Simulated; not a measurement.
# TiO2 (Pbcn): O_i (6-fold void), q = −2

How does the lattice of TiO2 (Pbcn) respond to O_i (6-fold void) at charge −2, and which states lie at the filling edge? The model is a cell of 96 host atoms with 1 O put in.

Method: plane-wave PAW DFT, r2SCAN; relaxation and single points of a defect supercell at fixed charge in a uniform background.

### 1. The starting structure

The cell holds 97 atoms: 32 Ti and 65 O. Its edges and angles: a = 9.092 Å, b = 11.028 Å, c = 9.789 Å, α = 90.0°, β = 90.0°, γ = 90.0°. It derives from TiO2 (space group Pbcn). Nearest the centre at fractional (0.000, 0.309, 0.375): O97 at 0.00 Å, O57 at 1.97 Å, O12 at 1.97 Å, O55 at 1.97 Å, O6 at 1.97 Å, O65 at 2.04 Å, O8 at 2.04 Å, Ti1 at 2.30 Å. The cell carries charge −2.

Screening for the image-charge correction: ε∞ = (8.12, 6.56, 7.66), ε0 = (96.87, 32.60, 88.34), computed on the host (DFPT, PBEsol, on the r2SCAN cell), and a cell off the functional's own equilibrium shifts the ionic part.

The cell's shortest repeat is 9.1 Å.

### 2. Relaxation, r2SCAN

Each atom starts 0.05 Å or so off its site in a random direction: a symmetric start keeps its symmetry, and would miss off-centre moves and Jahn–Teller distortions. Forces are taken at one point at (¼, ¼, ¼). The cell holds 2 electrons more than the neutral one, with a uniform background that keeps it neutral on the whole.

Input file qm2.relax/input.yaml:

```yaml
crystal:
  lattice:
    - [9.09218302, 0.0, 0.0]
    - [0.0, 11.02768453, 0.0]
    - [0.0, 0.0, 9.78927108]
  atoms:
    - { symbol: Ti, position: [0.25, 0.33790859, 0.375] }
    - { symbol: Ti, position: [0.0, 0.41209141, 0.125] }
    - { symbol: Ti, position: [0.25, 0.16209141, 0.125] }
    - { symbol: Ti, position: [0.0, 0.08790859, 0.375] }
    - { symbol: O, position: [0.36443559, 0.30908112, 0.04041709] }
    - { symbol: O, position: [0.11443559, 0.44091888, 0.45958291] }
    - { symbol: O, position: [0.38556441, 0.44091888, 0.29041709] }
    - { symbol: O, position: [0.13556441, 0.30908112, 0.20958291] }
    - { symbol: O, position: [0.36443559, 0.19091888, 0.29041709] }
    - { symbol: O, position: [0.11443559, 0.05908112, 0.20958291] }
[... 1 atom line left out ...]
    - { symbol: O, position: [0.13556441, 0.19091888, 0.45958291] }
[... 1 atom line left out ...]
    - { symbol: Ti, position: [0.0, 0.41209141, 0.625] }
    - { symbol: Ti, position: [0.25, 0.16209141, 0.625] }
[... 1 atom line left out ...]
    - { symbol: O, position: [0.36443559, 0.30908112, 0.54041709] }
    - { symbol: O, position: [0.11443559, 0.44091888, 0.95958291] }
[... 1 atom line left out ...]
    - { symbol: O, position: [0.13556441, 0.30908112, 0.70958291] }
[... 1 atom line left out ...]
    - { symbol: O, position: [0.11443559, 0.05908112, 0.70958291] }
    - { symbol: O, position: [0.38556441, 0.05908112, 0.54041709] }
    - { symbol: O, position: [0.13556441, 0.19091888, 0.95958291] }
[... 3 atom lines left out ...]
    - { symbol: Ti, position: [0.0, 0.58790859, 0.375] }
[... 1 atom line left out ...]
    - { symbol: O, position: [0.11443559, 0.94091888, 0.45958291] }
[... 3 atom lines left out ...]
    - { symbol: O, position: [0.11443559, 0.55908112, 0.20958291] }
[... 1 atom line left out ...]
    - { symbol: O, position: [0.13556441, 0.69091888, 0.45958291] }
[... 9 atom lines left out ...]
    - { symbol: O, position: [0.11443559, 0.55908112, 0.70958291] }
[... 2 atom lines left out ...]
    - { symbol: Ti, position: [0.75, 0.33790859, 0.375] }
[... 1 atom line left out ...]
    - { symbol: Ti, position: [0.75, 0.16209141, 0.125] }
[... 1 atom line left out ...]
    - { symbol: O, position: [0.86443559, 0.30908112, 0.04041709] }
    - { symbol: O, position: [0.61443559, 0.44091888, 0.45958291] }
    - { symbol: O, position: [0.88556441, 0.44091888, 0.29041709] }
    - { symbol: O, position: [0.63556441, 0.30908112, 0.20958291] }
    - { symbol: O, position: [0.86443559, 0.19091888, 0.29041709] }
    - { symbol: O, position: [0.61443559, 0.05908112, 0.20958291] }
    - { symbol: O, position: [0.88556441, 0.05908112, 0.04041709] }
    - { symbol: O, position: [0.63556441, 0.19091888, 0.45958291] }
[... 2 atom lines left out ...]
    - { symbol: Ti, position: [0.75, 0.16209141, 0.625] }
[... 1 atom line left out ...]
    - { symbol: O, position: [0.86443559, 0.30908112, 0.54041709] }
[... 1 atom line left out ...]
    - { symbol: O, position: [0.88556441, 0.44091888, 0.79041709] }
    - { symbol: O, position: [0.63556441, 0.30908112, 0.70958291] }
    - { symbol: O, position: [0.86443559, 0.19091888, 0.79041709] }
[... 1 atom line left out ...]
    - { symbol: O, position: [0.88556441, 0.05908112, 0.54041709] }
[... 7 atom lines left out ...]
    - { symbol: O, position: [0.88556441, 0.94091888, 0.29041709] }
[... 1 atom line left out ...]
    - { symbol: O, position: [0.86443559, 0.69091888, 0.29041709] }
[... 1 atom line left out ...]
    - { symbol: O, position: [0.88556441, 0.55908112, 0.04041709] }
[... 11 atom lines left out ...]
    - { symbol: O, position: [0.88556441, 0.55908112, 0.54041709] }
[... 1 atom line left out ...]
    - { symbol: O, position: [0.0, 0.308589, 0.375] }
  host:
    repeats: [2, 2, 2]
    atoms:
      - { symbol: Ti, position: [0.5, 0.67581718, 0.75] }
      - { symbol: Ti, position: [0.0, 0.82418282, 0.25] }
      # ... 10 more atoms of the perfect host
total_charge: -2
basis:
  ecutwfc: 500
  xc_grid: 2
hamiltonian:
  xc: r2scan
  pseudopotentials: { kind: paw, paw: { folder: soft_1 } }
kpoints:
  mp_grid: { grid: [1, 1, 1], shift: [0.25, 0.25, 0.25] }
scf:
  occupations: { method: fixed }
  max_iter: 60
output:
  forces: true
  charged_corrections:
    epsilon: [8.12, 6.56, 7.66]
    static_epsilon: [96.87, 32.6, 88.34]
    defect_position: [0.0, 0.308589, 0.375]
relax:
  f_tol: 0.02
  max_steps: 80
  random_displacement: { amplitude: 0.05, seed: 3311 }
checkpoint:
  write: "../qm2.relax.run"
  compress: false
  write_wavefunctions: true
  write_every: 100000
```

The run is started by

```console
$ dft run input.yaml --threads 32 --pin off --max-ram 56524MiB --backend cuda --events-out ev --progress --plain --runs-dir out --max-vram 78GiB
```

Numbers of over 12 decimals in the logs are rounded to 6 here.

What it wrote:

```text
[... repeated set-up lines and file paths are left out, and long positions are rounded to six places ...]
Engine: dft, aarch64-unknown-linux-gnu
Pseudopotentials: kind: paw
Pseudopotential: Ti, paw, valence charge 12, recommended cutoff 500 eV (meta_gga), soft_1/Ti.paw
Pseudopotential: O, paw, valence charge 6, recommended cutoff 500 eV (meta_gga), soft_1/O.paw
Functional definition: r2SCAN
  parameter k0 = 0.174
  parameter k1 = 0.065
  parameter a1 = 4.9479
  exchange = r2scan_x(k0 = k0, k1 = k1, a1 = a1)
  correlation = r2scan_c
[...]
Crystal: 97 atoms, lattice volume = 981.528 Å³
Basis set: ecut = 500 eV, 24899 PW (Γ), exchange–correlation on 144×162×144 points (8 copies of the dense FFT grid, shifted against one another)
Bands: 485, of which v1, the nominal top of the filled ones, is band 388 counted from 1 (387 counted from 0)
Symmetry: 1 space group operations
k-points: 1
Non-local potential: Ti, projectors of the file, l = 0: 3, l = 1: 2, l = 2: 3, l = 3: 1
Non-local potential: O, projectors of the file, l = 0: 2, l = 1: 2, l = 2: 1
PAW form: soft (Blöchl's): semilocal exchange-correlation on the pseudo side does not see the compensation charge
PAW frozen core: Ti, regenerated for the run's functional (the file was generated under x = pbe(κ = 0.804, μ = 0.219515), c = pbe(β = 0.066725))
PAW frozen core: O, regenerated for the run's functional (the file was generated under x = pbe(κ = 0.804, μ = 0.219515), c = pbe(β = 0.066725))
PAW one-centre angular grid: Ti, 590 points (default); XC on 160 Gauss nodes
PAW one-centre angular grid: O, 302 points (default); XC on 160 Gauss nodes
Initial density: superposition of atomic densities (chi_scale 0.1, normalization cell, long waves kept (reshape's long-wave potential 0.26 eV rms))
Initial wavefunctions: pseudopotential atomic-orbital guess
[...]
Functional: x = r2scan, c = r2scan; τ floored in thin density (d = 2e-4 eV/Å³)
SCF iter   1: F=—  HF=-117217.162989 eV  |F-HF|=—  |Δ(HF+E_count)|=         —  Δρ=1.03e-1  dr2=1.97e2  dr2_τ=1.29e1  ethr=3.10e-3  ⟨swp⟩=3.0  Hψ=1325  notcnv=0  defer=81
preconditioner: auto → Resta (q_TF=auto, 2.624 Å⁻¹)  ε∞=7.1  [insulator: Δε(μ)=0.069 eV  Ē_g=10.915 eV  n_scr=286 (ndim 8)  ℏωp=27.0 eV  f_vac=0.000  ε∞_Penn≈7.1]
SCF iter   2: F=—  HF=-117230.083382 eV  |F-HF|=—  |Δ(HF+E_count)|=    1.29e1  Δρ=9.13e-2  dr2=9.38e1  dr2_τ=1.07e1  ethr=3.10e-3  ⟨swp⟩=4.0  Hψ=1251  notcnv=0  defer=92
[...]
SCF iter  19: F=-117215.411414 eV  HF=-117215.411421 eV  |F-HF|=7.25e-6  |Δ(HF+E_count)|=   2.37e-6  Δρ=2.39e-5  dr2=8.61e-6  dr2_τ=2.22e-7  ethr=1.29e-9  ⟨swp⟩=2.0  Hψ=1282  notcnv=0
SCF 1 converged in 19 iterations: F = -117215.411414 eV  dr2 = 8.61e-6
  greatest PAW one-centre occupation: 1.000 electrons in one spin orbital (limit 2), on the Ti atom at site 3 (counted from 0), in its partial waves of l = 1
relax step   1: F+E_penalty+E_count = -117215.41141352 eV  Δ(F+E_penalty+E_count) = +0.000e0 eV  max|allowed force component| = 3.788e0 eV/Å  Δτ_max = 0.0000 Å  (19 SCF iters, dr2 threshold 1.00e-5 eV, accepted)
[... the SCF cycles and remarks between the steps are left out from here to the last step ...]
relax step   2: F+E_penalty+E_count = -117220.29325634 eV  Δ(F+E_penalty+E_count) = -4.882e0 eV  max|allowed force component| = 3.333e0 eV/Å  Δτ_max = 0.1970 Å  (10 SCF iters, dr2 threshold 1.00e-4 eV, accepted)
relax step   3: F+E_penalty+E_count = -117222.91601161 eV  Δ(F+E_penalty+E_count) = -2.623e0 eV  max|allowed force component| = 1.513e0 eV/Å  Δτ_max = 0.1951 Å  (7 SCF iters, dr2 threshold 1.00e-4 eV, accepted)
relax step   4: F+E_penalty+E_count = -117223.72642814 eV  Δ(F+E_penalty+E_count) = -8.104e-1 eV  max|allowed force component| = 5.215e-1 eV/Å  Δτ_max = 0.2000 Å  (7 SCF iters, dr2 threshold 1.00e-4 eV, accepted)
relax step   5: F+E_penalty+E_count = -117223.83383315 eV  Δ(F+E_penalty+E_count) = -1.074e-1 eV  max|allowed force component| = 4.112e-1 eV/Å  Δτ_max = 0.1818 Å  (7 SCF iters, dr2 threshold 3.23e-5 eV, accepted)
relax step   6: F+E_penalty+E_count = -117223.86251425 eV  Δ(F+E_penalty+E_count) = -2.868e-2 eV  max|allowed force component| = 9.508e-2 eV/Å  Δτ_max = 0.0442 Å  (6 SCF iters, dr2 threshold 2.01e-5 eV, accepted)
relax step   7: F+E_penalty+E_count = -117223.86622996 eV  Δ(F+E_penalty+E_count) = -3.716e-3 eV  max|allowed force component| = 2.657e-2 eV/Å  Δτ_max = 0.0199 Å  (7 SCF iters, dr2 threshold 5.65e-7 eV, accepted)
[...]
relax step   8: F+E_penalty+E_count = -117223.86658817 eV  Δ(F+E_penalty+E_count) = -3.582e-4 eV  max|allowed force component| = 6.470e-3 eV/Å  Δτ_max = 0.0060 Å  (7 SCF iters, accepted)
[...]
SCF converged after 2 iterations
[...]
- { symbol: Ti, position: [0.000383, 0.594979, 0.875054] }
    - { symbol: O, position: [0.364948, 0.808778, 0.541017] }
    - { symbol: O, position: [0.114700, 0.942262, 0.959644] }
    - { symbol: O, position: [0.386180, 0.940671, 0.788276] }
    - { symbol: O, position: [0.135657, 0.810728, 0.709568] }
    - { symbol: O, position: [0.364773, 0.691572, 0.790451] }
    - { symbol: O, position: [0.114202, 0.562781, 0.711072] }
    - { symbol: O, position: [0.387039, 0.559952, 0.542353] }
    - { symbol: O, position: [0.136112, 0.694684, 0.959937] }
    - { symbol: Ti, position: [0.789031, 0.318435, 0.369150] }
    - { symbol: Ti, position: [0.497335, 0.410014, 0.137203] }
    - { symbol: Ti, position: [0.741117, 0.161793, 0.116284] }
    - { symbol: Ti, position: [0.500077, 0.092170, 0.375056] }
    - { symbol: O, position: [0.865083, 0.309023, 0.041865] }
    - { symbol: O, position: [0.615080, 0.441290, 0.458565] }
    - { symbol: O, position: [0.882871, 0.449340, 0.284153] }
    - { symbol: O, position: [0.640964, 0.309751, 0.209592] }
    - { symbol: O, position: [0.825251, 0.160903, 0.284980] }
    - { symbol: O, position: [0.599912, 0.057366, 0.203575] }
    - { symbol: O, position: [0.883337, 0.058703, 0.037580] }
    - { symbol: O, position: [0.635292, 0.192897, 0.464548] }
    - { symbol: Ti, position: [0.745198, 0.342372, 0.876025] }
    - { symbol: Ti, position: [0.503087, 0.409962, 0.612750] }
    - { symbol: Ti, position: [0.748478, 0.165354, 0.629607] }
    - { symbol: Ti, position: [0.500262, 0.083408, 0.874893] }
    - { symbol: O, position: [0.851528, 0.321024, 0.558858] }
    - { symbol: O, position: [0.614878, 0.443253, 0.960524] }
    - { symbol: O, position: [0.884913, 0.445874, 0.794731] }
    - { symbol: O, position: [0.631569, 0.310091, 0.714168] }
    - { symbol: O, position: [0.864736, 0.193296, 0.793646] }
    - { symbol: O, position: [0.619401, 0.057812, 0.713172] }
    - { symbol: O, position: [0.889516, 0.066750, 0.543608] }
    - { symbol: O, position: [0.629753, 0.193501, 0.954433] }
    - { symbol: Ti, position: [0.752531, 0.836376, 0.375900] }
    - { symbol: Ti, position: [0.499131, 0.912994, 0.129733] }
    - { symbol: Ti, position: [0.748015, 0.663782, 0.125123] }
    - { symbol: Ti, position: [0.500313, 0.575919, 0.375116] }
    - { symbol: O, position: [0.865006, 0.810642, 0.040223] }
    - { symbol: O, position: [0.617277, 0.941888, 0.456671] }
    - { symbol: O, position: [0.887437, 0.939068, 0.290499] }
    - { symbol: O, position: [0.635618, 0.808682, 0.208704] }
    - { symbol: O, position: [0.864685, 0.692808, 0.289878] }
    - { symbol: O, position: [0.613494, 0.559806, 0.207665] }
    - { symbol: O, position: [0.886523, 0.562725, 0.039038] }
    - { symbol: O, position: [0.636144, 0.691536, 0.459049] }
    - { symbol: Ti, position: [0.750505, 0.839120, 0.873621] }
    - { symbol: Ti, position: [0.501300, 0.913001, 0.620195] }
    - { symbol: Ti, position: [0.745519, 0.663437, 0.622469] }
    - { symbol: Ti, position: [0.500245, 0.585635, 0.874965] }
    - { symbol: O, position: [0.864697, 0.812507, 0.540831] }
    - { symbol: O, position: [0.614127, 0.940590, 0.961380] }
    - { symbol: O, position: [0.885677, 0.942277, 0.790123] }
    - { symbol: O, position: [0.636541, 0.810169, 0.709802] }
    - { symbol: O, position: [0.864219, 0.694648, 0.790198] }
    - { symbol: O, position: [0.615911, 0.560348, 0.710339] }
    - { symbol: O, position: [0.886455, 0.563324, 0.540938] }
    - { symbol: O, position: [0.635633, 0.691507, 0.959644] }
    - { symbol: O, position: [-4.43582647725801e-6, 0.264357, 0.373476] }
```

Elapsed: 10 s, on 1 × NVIDIA GB200 with 32 threads of Arm Neoverse V2, shared host; peak memory 2.1 GiB; 34 s of CPU time.

Relaxation path:

```csv
step,energy less that of the first step (eV),largest force component (eV/Å)
1,0.0000,3.7883
2,-4.8818,3.3327
3,-7.5046,1.5130
4,-8.3150,0.5215
5,-8.4224,0.4112
6,-8.4511,0.0951
7,-8.4548,0.0266
8,-8.4552,0.0065
```

The atoms that moved most (Å, from the sites as typed, ahead of the random displacement, the mean shift of all atoms taken out):

| atom | dx | dy | dz | length |
| --- | --- | --- | --- | --- |
| O57 | -0.358 | -0.334 | -0.053 | 0.492 |
| O97 | -0.002 | -0.490 | -0.014 | 0.491 |
| O12 | 0.347 | -0.322 | 0.058 | 0.477 |
| Ti49 | 0.353 | -0.217 | -0.057 | 0.418 |
| Ti1 | -0.351 | -0.213 | 0.053 | 0.414 |
| O8 | 0.130 | 0.133 | -0.186 | 0.263 |
| O65 | -0.119 | 0.129 | 0.181 | 0.252 |
| O58 | -0.134 | -0.022 | -0.058 | 0.148 |

The largest force component ends at 0.0065 eV/Å, within the tolerance of 0.02 eV/Å. The energy fell by 8.46 eV, counted from the randomly displaced start.

Neighbours of O97 at the end:

```
atom  distance (Å)
 Ti4         1.885
Ti49         2.009
 Ti1         2.017
 O57         2.139
 O12         2.142
  O8         2.338
 O65         2.347
 O55         2.462
  O6         2.469
```

### 3. Levels and charges at this geometry

The relaxed structure is kept and the sampling changed to a 2×2×2 shifted mesh. This run also reports how far each state near the gap is spread.

The sampling is now a 2×2×2 shifted mesh.

Input file qm2.point/input.yaml:

```yaml
crystal:
  checkpoint: "../qm2.relax.run"
  host: checkpoint
total_charge: -2
basis:
  ecutwfc: 500
  xc_grid: 2
hamiltonian:
  xc: r2scan
  pseudopotentials: { kind: paw, paw: { folder: soft_1 } }
kpoints:
  mp_grid: { grid: [2, 2, 2], shift: [0.5, 0.5, 0.5] }
scf:
  occupations: { method: fermi_dirac, width: 0.01 }
  max_iter: 60
output:
  forces: true
  eigenvalues: true
  charged_corrections:
    epsilon: [8.12, 6.56, 7.66]
    static_epsilon: [96.87, 32.6, 88.34]
    defect_position: [0.0, 0.308589, 0.375]
  eigenstates: { localisation: true }
  populations: true
checkpoint:
  read: "../qm2.relax.run"
  write: "../qm2.point.run"
  compress: false
  write_wavefunctions: false
  write_every: 100000
```

What it wrote:

```text
[...]
crystal.checkpoint: the structure is that of <dir>, a `relax` run, at its step 8: its result, under r2scan at a charge of -2 e; 97 atoms read, 0 with a starting moment; crystal.structure_sha256 for this input is
[...]
Crystal: 97 atoms, lattice volume = 981.528 Å³
Basis set: ecut = 500 eV, 24899 PW (Γ), exchange–correlation on 144×162×144 points (8 copies of the dense FFT grid, shifted against one another)
Bands: 485, of which v1, the nominal top of the filled ones, is band 388 counted from 1 (387 counted from 0)
[... 1 set-up line as in the run before ...]
[...]
k-points: 4 of 8 (time reversal used)
[...]
Stability of the state it starts from, as read at its close in the unpolarized treatment: not read negative (Ritz values of 1 − χ₀K, real part plus size of imaginary part, from 1.0 to 1.3, by its mixing steps under no symmetry)
[...]
iter 1 solved again at ethr=1.06e-7 eV; its pass at ethr=3.10e-3 eV (dr2=8.25e-4 eV) is discarded
[...]
SCF iter   6: F=-117223.872270 eV  HF=-117223.872270 eV  |F-HF|=5.48e-8  |Δ(HF+E_count)|=   5.66e-9  Δρ=2.79e-6  dr2=8.34e-8  dr2_τ=7.33e-9  ethr=1.29e-11  ⟨swp⟩=4.0  Hψ=5760  notcnv=0
SCF 1 converged in 6 iterations: F = -117223.872270 eV  dr2 = 8.34e-8
[...]
SCF converged after 6 iterations
Free energy (F): -117223.872270 eV
[...]
--- Löwdin populations: 97 sites ---
  site symbol       q [e]
     0     Ti     10.5394
     1     Ti     10.5352
  [... 1 atom left out ...]
     3     Ti     10.5775
  [... 1 atom left out ...]
     5      O      6.7120
  [... 1 atom left out ...]
     7      O      6.6842
  [... 3 atoms left out ...]
    11      O      6.6202
  [... 36 atoms left out ...]
    48     Ti     10.5398
  [... 5 atoms left out ...]
    54      O      6.7120
  [... 1 atom left out ...]
    56      O      6.6190
  [... 7 atoms left out ...]
    64      O      6.6851
  [... 31 atoms left out ...]
    96      O      6.6179
  spilling = 0.003287 (of n_electrons = 776.000000)
```

Run time: 4.8 s. Hardware: 1 × NVIDIA GB200 with 32 threads; peak memory 2.8 GiB; 40 s of CPU time.

Under r2SCAN at a 2×2×2 shifted mesh the largest force component on this structure is 0.02 eV/Å.

States next to the filling edge at the first k-point, on the run's own zero (eigenstates.tsv). The participation number counts the atoms that a state is spread over, of 97; bands count from 0.

| spin | band | energy (eV) | occupation | participation | largest share on | share |
| --- | --- | --- | --- | --- | --- | --- |
| both | 382 | 8.499 | 2.00 | 47.7 | O34 | 0.05 |
| both | 383 | 8.541 | 2.00 | 25.7 | O56 | 0.10 |
| both | 384 | 8.640 | 2.00 | 24.4 | O7 | 0.10 |
| both | 385 | 8.710 | 2.00 | 16.2 | O54 | 0.17 |
| both | 386 | 8.844 | 2.00 | 15.9 | O8 | 0.13 |
| both | 387 | 9.520 | 2.00 | 5.2 | O97 | 0.40 |
| both | 388 | 11.783 | 0.00 | 27.5 | Ti49 | 0.11 |
| both | 389 | 11.806 | 0.00 | 20.1 | Ti1 | 0.16 |
| both | 390 | 11.817 | 0.00 | 36.7 | Ti26 | 0.05 |
| both | 391 | 11.849 | 0.00 | 32.1 | Ti25 | 0.08 |
| both | 392 | 11.862 | 0.00 | 33.7 | Ti76 | 0.06 |

Under r2SCAN at the first k-point of a 2×2×2 shifted mesh, the highest filled state is spread over 5 of 97 atoms, and the lowest empty one, 2.26 eV above it, is spread over 27 of 97 atoms.

From the caveats of place-levels on the r2SCAN run of this state at a 2×2×2 shifted mesh, each cut to its opening words:

- charge −2: it parts from the run at its places by a charge that spreads by about 2.8 Å along one vector (1.6 Å or more is wide), by its potential at epsilon [8.12, 6.56, [...]
- charge −2: its displacements don't fall off away from the defect: farther atoms stand 0.047 Å off the host's places

### 4. Results

| Quantity | Value |
| --- | --- |
| charge | −2 |
| total moment | none, the run has no spin polarisation |
| energy gained in the first finished relaxation of this state as set up | 8.46 eV, from the start as set up |
| largest displacement from the places given at the start | 0.49 Å |
| neighbours of O97 | Ti 1.88, Ti 2.01, Ti 2.02, O 2.14, O 2.14, O 2.34, O 2.35 Å |
| highest filled state at the first k-point | spread over 5 of 97 atoms |
| lowest empty state at the first k-point | 2.26 eV above it, spread over 27 of 97 atoms |

What this shows: At charge −2 the cell relaxes by 8.46 eV from its start (a figure that depends in part on that start) in its first finished relaxation; after the last one (r2SCAN) atoms stand up to 0.49 Å from the places given at the start; at the first k-point the highest filled state is spread over 5 of 97 atoms and the lowest empty one lies 2.26 eV above it. place-levels (r2SCAN) holds charge −2 at 0 μB (lowest) and 2 μB (1.41 eV over the lowest), and puts (−1/−2) at 1.56 eV (no change of the lowest state) above the valence top, with a gap of 3.05 eV. The energy fell by 8.455 eV from the randomly displaced start; against the sites as typed, O57 ends farthest off, by 0.49 Å, once the mean shift is taken out. Against a neutral run at the same places, place-levels reads the difference in charge as wide (2.81 Å where it is widest against the cell, wide from 1.57 Å); the carrier so read can be that of either run. Keep in mind: r2SCAN makes the gap too small and tends to spread out bound carriers.

[Logs are printed without paths, hosts, clocks, repeated set-up lines and the standing remarks that a program may print on its own settings, such as how far it seeks lower states.]

[Hosts, paths, dates, database ids (printed as entryN), source tags and the programs' standing remarks are cut or masked in the printed files.]

[A defect's name tells the site on which it was built; relaxed atoms can leave that site.]

[For some hosts the program warned that the k-mesh of the response run may be too coarse for force constants and the static dielectric constant; such warnings are not shown here.]
